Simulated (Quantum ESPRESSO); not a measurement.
# ZnSe (Stilleite): potentials for phonons

Wanted: the same phonon run on ZnSe (Stilleite) at several levels.

Program: Quantum ESPRESSO 7.5. Level of theory: DFT LDA, scalar-relativistic, plane waves, JTH PAW pseudopotentials. Results are calculated unless marked as measured.

Experimental background.

“Phonon-based partition of (ZnSe-like) semiconductor mixed crystals on approach to their pressure-induced structural transition” (2020, arxiv:2008.07187) quotes from earlier work for ZnSe, zincblende (pure ZnSe, earlier work): Raman mode (TO) about 207 cm⁻¹ [Literature Raman frequency quoted as a normalising parameter in the cross-section model].

This is a report of a sequence of runs, with most program output left out.

### Step 1. The structure

The structure is cubic, space group F-43m (No. 216). The conventional cell has a = 5.668 Å, b = 5.668 Å, c = 5.668 Å, α = 90.00°, β = 90.00°, γ = 90.00°. Nearest to Zn lie 4 Se at 2.45 Å. Se has 4 Zn at 2.45 Å nearest. Farther neighbours and most contacts between anions are not listed.

### Step 2. A probe with smearing

Before anything dear is run, a loose run with smearing shows whether this is a metal and how far the cell is from rest.

probe.in reads:

```
 &control
    calculation='scf',
    prefix='x',
    outdir='./tmp',
    pseudo_dir='./pseudo',
    tprnfor=.true.,
    tstress=.true.,
    verbosity='high',
 /
 &system
    ibrav=0,
    nat=2,
    ntyp=2,
    ecutwfc=50.0,
    ecutrho=250.0,
    occupations='smearing',
    smearing='gaussian',
    degauss=0.01,
 /
 &electrons
    conv_thr=1.0d-07,
    mixing_beta=0.7,
    electron_maxstep=100,
 /
ATOMIC_SPECIES
 Zn     65.3800  Zn.upf
 Se     78.9710  Se.upf
CELL_PARAMETERS angstrom
     0.000000000    2.833800000    2.833800000
     2.833800000    0.000000000    2.833800000
     2.833800000    2.833800000    0.000000000
ATOMIC_POSITIONS crystal
 Zn     0.000000000   0.000000000   0.000000000
 Se     0.250000000   0.250000000   0.250000000
K_POINTS automatic
 6 6 6 0 0 0
```

Command:

```sh
> OMP_NUM_THREADS=1 mpirun -n 4 pw.x -nk 4 -in probe.in > probe.out
```

The job ended after 3.2 s (4 MPI ranks of Arm Neoverse V2, shared host).

Numbers from this step:

* volume per atom: 22.76 Å³
* pressure: -2.54 GPa
* gap on the k-mesh: 1.032 eV

A gap of 1.0 eV opens on this mesh, so the crystal is taken as an insulator; the start stands at -2.5 GPa.

### Step 3. Relaxing the cell and atoms

The harmonic expansion starts where the forces on the atoms vanish, and stress shifts the frequencies, so cell and atoms are relaxed with tight thresholds.

relax.in reads:

```
 &control
    calculation='vc-relax',
    prefix='x',
    outdir='./tmp',
    pseudo_dir='./pseudo',
    tprnfor=.true.,
    tstress=.true.,
    forc_conv_thr=2.0d-05,
    etot_conv_thr=1.0d-07,
    nstep=40,
 /
 &system
    ibrav=0,
    nat=2,
    ntyp=2,
    ecutwfc=50.0,
    ecutrho=250.0,
    occupations='fixed',
    nbnd=11,
 /
 &electrons
    conv_thr=1.0d-11,
    mixing_beta=0.7,
    electron_maxstep=100,
 /
 &ions
 /
 &cell
    press_conv_thr=0.2,
 /
ATOMIC_SPECIES
 Zn     65.3800  Zn.upf
 Se     78.9710  Se.upf
CELL_PARAMETERS angstrom
     0.000000000    2.833800000    2.833800000
     2.833800000    0.000000000    2.833800000
     2.833800000    2.833800000    0.000000000
ATOMIC_POSITIONS crystal
 Zn     0.000000000   0.000000000   0.000000000
 Se     0.250000000   0.250000000   0.250000000
K_POINTS automatic
 8 8 8 0 0 0
```

Command:

```sh
> OMP_NUM_THREADS=1 mpirun -n 4 pw.x -nk 4 -in relax.in > relax.out
```

The job ended after 59 s (4 MPI ranks).

Step by step:

```
step  energy less that of the first step (eV)  largest force (eV/Å)  pressure (GPa)  volume (Å³)
   1                                   0.0000                0.0000           -3.42        45.51
   2                                  -0.0144                0.0000           -2.42        44.72
   3                                  -0.0258                0.0000           -0.69        43.56
   4                                  -0.0268                0.0000            0.04        43.11
   5                                  -0.0268                0.0000            0.00        43.13
   6                                  -0.0268                0.0000            0.00        43.13
   7                                  -0.0266                0.0000            0.00        43.13
```

```csv
"conventional cell, symmetrised",before,after,change
a (Å),5.668,5.567,-1.8 %
b (Å),5.668,5.567,-1.8 %
c (Å),5.668,5.567,-1.8 %
volume (Å³/atom),22.76,21.57,-5.2 %
```

Final coordinates:

```
Zn Se
1.0
     0.00000    2.78351    2.78351
     2.78351    0.00000    2.78351
     2.78351    2.78351    0.00000
Zn Se
1 1
Cartesian
  0.0000 0.0000 0.0000
  1.3918 1.3918 1.3918
```

The last row of the table of steps is pw.x's closing run on a basis chosen anew for the final cell, so its energy can jump.

Read from the output:

| Item | Value |
| --- | --- |
| volume per atom | 21.57 Å³ |
| pressure | -0.003000 GPa |
| gap on the k-mesh | 1.254 eV |

The volume changes by -5.2 % from the cell with which this run began.

### Step 4. Self-consistent run for the response

The response is built on this ground state, so it is converged far tighter than an energy would need. With a gap, occupations are fixed, which also allows the response to an electric field.

scf.in reads:

```
 &control
    calculation='scf',
    prefix='x',
    outdir='./tmp',
    pseudo_dir='./pseudo',
    tprnfor=.true.,
    tstress=.true.,
 /
 &system
    ibrav=0,
    nat=2,
    ntyp=2,
    ecutwfc=50.0,
    ecutrho=250.0,
    occupations='fixed',
    nbnd=11,
 /
 &electrons
    conv_thr=1.0d-12,
    mixing_beta=0.7,
    electron_maxstep=100,
 /
ATOMIC_SPECIES
 Zn     65.3800  Zn.upf
 Se     78.9710  Se.upf
CELL_PARAMETERS angstrom
     0.000000000    2.783511981    2.783511981
     2.783511981    0.000000000    2.783511981
     2.783511981    2.783511981    0.000000000
ATOMIC_POSITIONS crystal
 Zn     0.000000000   0.000000000   0.000000000
 Se     0.250000000   0.250000000   0.250000000
K_POINTS automatic
 8 8 8 0 0 0
```

Command:

```sh
> OMP_NUM_THREADS=1 mpirun -n 4 pw.x -nk 4 -in scf.in > scf.out
```

The job ended after 6.4 s (4 MPI ranks).

Read from the output:

```
pressure : -0.002 GPa
```

The cell stands at -0.002 GPa, close enough for phonons.

### Step 5. Zone-centre response

At q = 0 one unit cell holds all displacements; symmetry groups them into irreducible representations that are solved one by one. The response to a field gives ε∞ and the Born charges, which polar modes need.

ph.in reads:

```
phonons
 &inputph
    prefix='x',
    outdir='./tmp',
    fildyn='g.dyn',
    tr2_ph=1.0d-18,
    epsil=.true.,
 /
0.000000000000 0.000000000000 0.000000000000
```

Command:

```sh
> OMP_NUM_THREADS=1 mpirun -n 4 ph.x -nk 4 -in ph.in > ph.out
```

Wall time 88 s (4 MPI ranks).

Read from the output:

- miss of the charge sum rule: 0.04825 e
- largest acoustic frequency at the zone centre before the sum rule: 1.82 cm⁻¹
- highest optical zone-centre mode (no LO-TO term): 219.0 cm⁻¹
- lowest optical zone-centre mode: 219.0 cm⁻¹
- mean high-frequency dielectric constant: 8.147
- largest Born charge in size (third of the trace): 2.036 e

Born charge (rows field, columns displacement), before the sum rule (e), principal values of the symmetric part by kind of site:

| atom | atoms with these values | low | middle | high | mean |
| --- | --- | --- | --- | --- | --- |
| Zn1 | 1 | 1.99 | 1.99 | 1.99 | 1.99 |
| Se2 | 1 | -2.04 | -2.04 | -2.04 | -2.04 |

In full for Se2:

```
-2.04  0.00  0.00
 0.00 -2.04  0.00
 0.00  0.00 -2.04
```

High-frequency dielectric tensor:

```
8.15 0.00 0.00
0.00 8.15 0.00
0.00 0.00 8.15
```

The acoustic modes at Γ come out as far as 1.8 cm⁻¹ from zero, where they should vanish, a small numerical error; the Born charges miss their sum rule by 0.048 e, which is fair.

### Step 6. Zone-centre analysis

A rigid shift of the crystal must cost nothing, but grids and finite bases break this; the acoustic sum rule is imposed before the matrix is diagonalised again. With Born charges the intensities follow, and the static dielectric tensor.

dynmat.in reads:

```
 &input
    fildyn='g.dyn',
    asr='simple',
    fileig='dynmat.eig',
    lperm=.true.,
 /
```

Command:

```sh
> dynmat.x -in dynmat.in > dynmat.out
```

Run time: 0.47 s. Hardware: 1 thread.

This step gave:

```yaml
mean_static_dielectric_constant: 10.84
```

Unit eigenvectors of the mass-weighted matrix after the sum rule; no LO-TO term. Modes at Γ, with each element's share of the kinetic energy:

```csv
mode,frequency (cm⁻¹),symmetry,Zn %,Se %
1,0.0,acoustic,45,55
2,0.0,acoustic,45,55
3,0.0,acoustic,45,55
4,219.0,T2,55,45
5,219.0,T2,55,45
6,219.0,T2,55,45
```

Displacements in mode 6 (219.0 cm⁻¹), the largest set to 1:
```
Zn1  0.00  1.00  0.00
Se2  0.00 -0.83  0.00
```

Degenerate modes summed, no LO-TO term. Lines of the infrared spectrum (strongest = 100):

```csv
position (cm⁻¹),lines merged,label,"IR intensity, relative"
219,3,T2,100
```

Static dielectric tensor (ions relaxed, fixed cell):

```
10.84  0.00  0.00
 0.00 10.84  0.00
 0.00  0.00 10.84
```

The rule moves no optical mode by more than 0.1 cm⁻¹.

### Step 7. The LO-TO splitting (1 0 0)

A longitudinal polar mode sets up a macroscopic field that stiffens it; the term hangs on the direction from which q goes to zero.

dynmat.in reads:

```
 &input
    fildyn='g.dyn',
    asr='simple',
    fileig='dynmat.eig',
    q(1)=1.0,
    q(2)=0.0,
    q(3)=0.0,
 /
```

Command:

```sh
> dynmat.x -in dynmat.in > dynmat.out
```

It took 0.47 s on 1 thread.

Read from the output:

```
highest mode moved by the LO-TO term : 252.6 cm⁻¹
```

Zone-centre frequencies as printed; negative means imaginary. Modes:

| mode | frequency (cm⁻¹) |
| --- | --- |
| 1 | 0 |
| 2 | 0 |
| 3 | 0 |
| 4 | 219 |
| 5 | 219 |
| 6 | 252.6 |

The field moves one mode, from 219 to 253 cm⁻¹; the others stay.

### Step 8. Relaxation, LDA, GBRV ultrasoft

Each level has its own equilibrium cell, and frequencies belong to that cell.

The potential files change with the level, under the same file names as before.

This step: DFT LDA, scalar-relativistic, plane waves, GBRV ultrasoft pseudopotentials (Quantum ESPRESSO 7.5).

Changes to relax.in since step 3:

```diff
@@ -15,6 +15,6 @@
     ntyp=2,
-    ecutwfc=50.0,
-    ecutrho=250.0,
+    ecutwfc=45.0,
+    ecutrho=270.0,
     occupations='fixed',
-    nbnd=11,
+    nbnd=15,
  /
@@ -34,5 +34,5 @@
 CELL_PARAMETERS angstrom
-     0.000000000    2.833800000    2.833800000
-     2.833800000    0.000000000    2.833800000
-     2.833800000    2.833800000    0.000000000
+     0.000000000    2.783511981    2.783511981
+     2.783511981    0.000000000    2.783511981
+     2.783511981    2.783511981    0.000000000
 ATOMIC_POSITIONS crystal
```

Command:

```sh
> OMP_NUM_THREADS=1 mpirun -n 4 pw.x -nk 4 -in relax.in > relax.out
```

The job ended after 14 s (4 MPI ranks).

Little changed from the start: no atom moved by 0.005 Å and no cell edge by 0.1 %.

Numbers from this step:

| Property | Result |
| --- | --- |
| volume per atom | 21.54 Å³ |
| pressure | 0.002 GPa |
| gap on the k-mesh | 1.248 eV |

### Step 9. Ground state, LDA, GBRV ultrasoft

Changes to scf.in since step 4:

```diff
@@ -12,6 +12,6 @@
     ntyp=2,
-    ecutwfc=50.0,
-    ecutrho=250.0,
+    ecutwfc=45.0,
+    ecutrho=270.0,
     occupations='fixed',
-    nbnd=11,
+    nbnd=15,
  /
@@ -26,5 +26,5 @@
 CELL_PARAMETERS angstrom
-     0.000000000    2.783511981    2.783511981
-     2.783511981    0.000000000    2.783511981
-     2.783511981    2.783511981    0.000000000
+     0.000000000    2.782216548    2.782216548
+     2.782216548    0.000000000    2.782216548
+     2.782216548    2.782216548    0.000000000
 ATOMIC_POSITIONS crystal
```

Command:

```sh
> OMP_NUM_THREADS=1 mpirun -n 4 pw.x -nk 4 -in scf.in > scf.out
```

The job ended after 4.8 s (4 MPI ranks).

### Step 10. Linear response at Γ, LDA, GBRV ultrasoft

It starts from a fresh copy of the ground state of step 9.

ph.in is that of step 5.

Command:

```sh
> OMP_NUM_THREADS=1 mpirun -n 4 ph.x -nk 4 -in ph.in > ph.out
```

Run time: 98 s. Hardware: 4 MPI ranks.

Numbers from this step:

| Property | Result |
| --- | --- |
| miss of the charge sum rule | 0.05542 e |
| largest acoustic frequency at the zone centre before the sum rule | -8.06 cm⁻¹ |
| highest optical zone-centre mode (no LO-TO term) | 219.4 cm⁻¹ |
| lowest optical zone-centre mode | 219.4 cm⁻¹ |
| mean high-frequency dielectric constant | 8.370 |
| largest Born charge in size (third of the trace) | 2.033 e |

Born charge (rows field, columns displacement), before the sum rule (e), principal values of the symmetric part by kind of site:

| atom | atoms with these values | low | middle | high | mean |
| --- | --- | --- | --- | --- | --- |
| Zn1 | 1 | 1.98 | 1.98 | 1.98 | 1.98 |
| Se2 | 1 | -2.03 | -2.03 | -2.03 | -2.03 |

In full for Se2:

```
-2.03  0.00  0.00
 0.00 -2.03  0.00
 0.00  0.00 -2.03
```

The acoustic modes at Γ come out as far as 8.1 cm⁻¹ from zero, where they should vanish, a small numerical error; the Born charges miss their sum rule by 0.055 e, too much: mesh or cutoff is short for the field response.

### Step 11. Zone-centre analysis, LDA, GBRV ultrasoft

dynmat.in reads:

```
 &input
    fildyn='g.dyn',
    asr='simple',
    fileig='dynmat.eig',
    lperm=.true.,
 /
```

Command:

```sh
> dynmat.x -in dynmat.in > dynmat.out
```

Wall time 0.47 s (1 thread).

Read from the output:

| Quantity | Value |
| --- | --- |
| highest optical zone-centre mode (no LO-TO term) | 219.5 cm⁻¹ |
| lowest optical zone-centre mode | 219.5 cm⁻¹ |
| mean static dielectric constant | 11.04 |

Unit eigenvectors of the mass-weighted matrix after the sum rule; no LO-TO term. Modes at Γ, with each element's share of the kinetic energy:

| mode | frequency (cm⁻¹) | symmetry | Zn % | Se % |
| --- | --- | --- | --- | --- |
| 1 | 0.0 | acoustic | 45 | 55 |
| 2 | 0.0 | acoustic | 45 | 55 |
| 3 | 0.0 | acoustic | 45 | 55 |
| 4 | 219.5 | T2 | 55 | 45 |
| 5 | 219.5 | T2 | 55 | 45 |
| 6 | 219.5 | T2 | 55 | 45 |

With LDA and GBRV ultrasoft the highest optical mode lies at 220 cm⁻¹, +0.3 % from the first level, in a cell 0.1 % smaller.

### Step 12. Modes along a direction of q (0 0 1)

dynmat.in reads:

```
 &input
    fildyn='g.dyn',
    asr='simple',
    fileig='dynmat.eig',
    q(1)=0.0,
    q(2)=0.0,
    q(3)=1.0,
 /
```

Command:

```sh
> dynmat.x -in dynmat.in > dynmat.out
```

Run time: 0.47 s. Hardware: 1 thread.

Numbers from this step:

| Item | Value |
| --- | --- |
| highest mode moved by the LO-TO term | 252.1 cm⁻¹ |

Zone-centre frequencies as printed; negative means imaginary. Modes:

```csv
mode,frequency (cm⁻¹)
1,0
2,0
3,0
4,219.5
5,219.5
6,252.1
```

The field moves one mode, from 220 to 252 cm⁻¹; the others stay.

### Step 13. All levels side by side

Simple sum rule. Levels:

```
functional      potentials  ecutwfc (Ry)  k mesh  volume (Å³/atom)  pressure (GPa)  gap (eV)  optical mode 1 (cm⁻¹)  optical mode 2 (cm⁻¹)  optical mode 3 (cm⁻¹)  mean ε∞  CPU time (s)
       LDA         JTH PAW            50   8x8x8             21.57               0     1.254                    219                    219                    219    8.147         376.9
       LDA  GBRV ultrasoft            45   8x8x8             21.54               0     1.248                  219.5                  219.5                  219.5     8.37         410.3
```

### Step 14. What came out

```json
{
 "space group after relaxation": "F-43m",
 "volume per atom": "21.6 Å³",
 "gap on the k-mesh": "1.25 eV",
 "highest optical zone-centre mode (no LO-TO term)": "219.0 cm⁻¹",
 "highest mode moved by the LO-TO term": "252.6 cm⁻¹",
 "mean high-frequency dielectric constant": "8.15",
 "largest Born charge in size (third of the trace)": "2.04 e",
 "mean static dielectric constant": "10.8",
 "imaginary optical modes at the zone centre, first level (no q mesh in this session)": "none",
 "highest listed optical mode, LDA with JTH PAW": "219.0 cm⁻¹",
 "highest listed optical mode, LDA with GBRV ultrasoft": "219.5 cm⁻¹"
}
```

Counted from their means, the levels span 0.1 % in volume and 0.3 % in the highest listed mode, with one functional throughout. Left out of this account: PBE with JTH PAW, since it is gradient-corrected and no frozen-mode check or second program bears its response out. What is said of the levels holds for those shown. At the LDA level the optical modes of ZnSe (Stilleite) at the zone centre (no LO-TO term) lie at 219 cm⁻¹. Along the directions run, the highest mode that the macroscopic field moves lies at 253 cm⁻¹. Lattice motion raises the mean dielectric constant from 8.147 to 10.84. The Born charge of Se is -2.036 e against a formal charge of -2, close to the ionic value. The Lyddane-Sachs-Teller relation holds: (ωLO/ωTO)² is 1.33 and ε₀/ε∞ is 1.33. These are harmonic frequencies at zero temperature: anharmonic shifts and linewidths and thermal expansion are left out. The LDA runs differ in the fit of the correlation energy, Perdew-Zunger in some and Perdew-Wang in others.

Computed beside measured:

| quantity | measured | LDA JTH, Quantum ESPRESSO | LDA GBRV ultrasoft, Quantum ESPRESSO |
| --- | --- | --- | --- |
| Raman mode, TO (cm⁻¹) | 207 | 219 (+5.8 %) | 220 (+6.0 %) |

Measured values from arxiv:2008.07187 (2020).

Verdict: The Raman mode is off by +5.8 % at LDA JTH, Quantum ESPRESSO: fair agreement. The grades are ours: good and fair within 3 and 7 % for the Raman mode. Zero-point motion and thermal expansion are not in the computed Raman mode.

[Host names and launcher messages were left out of these logs when they were recorded.]

[Logs are printed without paths, hosts, clocks, repeated set-up lines and the standing remarks that a program may print on its own settings, such as how far it seeks lower states.]

[Hosts, paths, dates, database ids (printed as entryN), source tags and the programs' standing remarks are cut or masked in the printed files.]
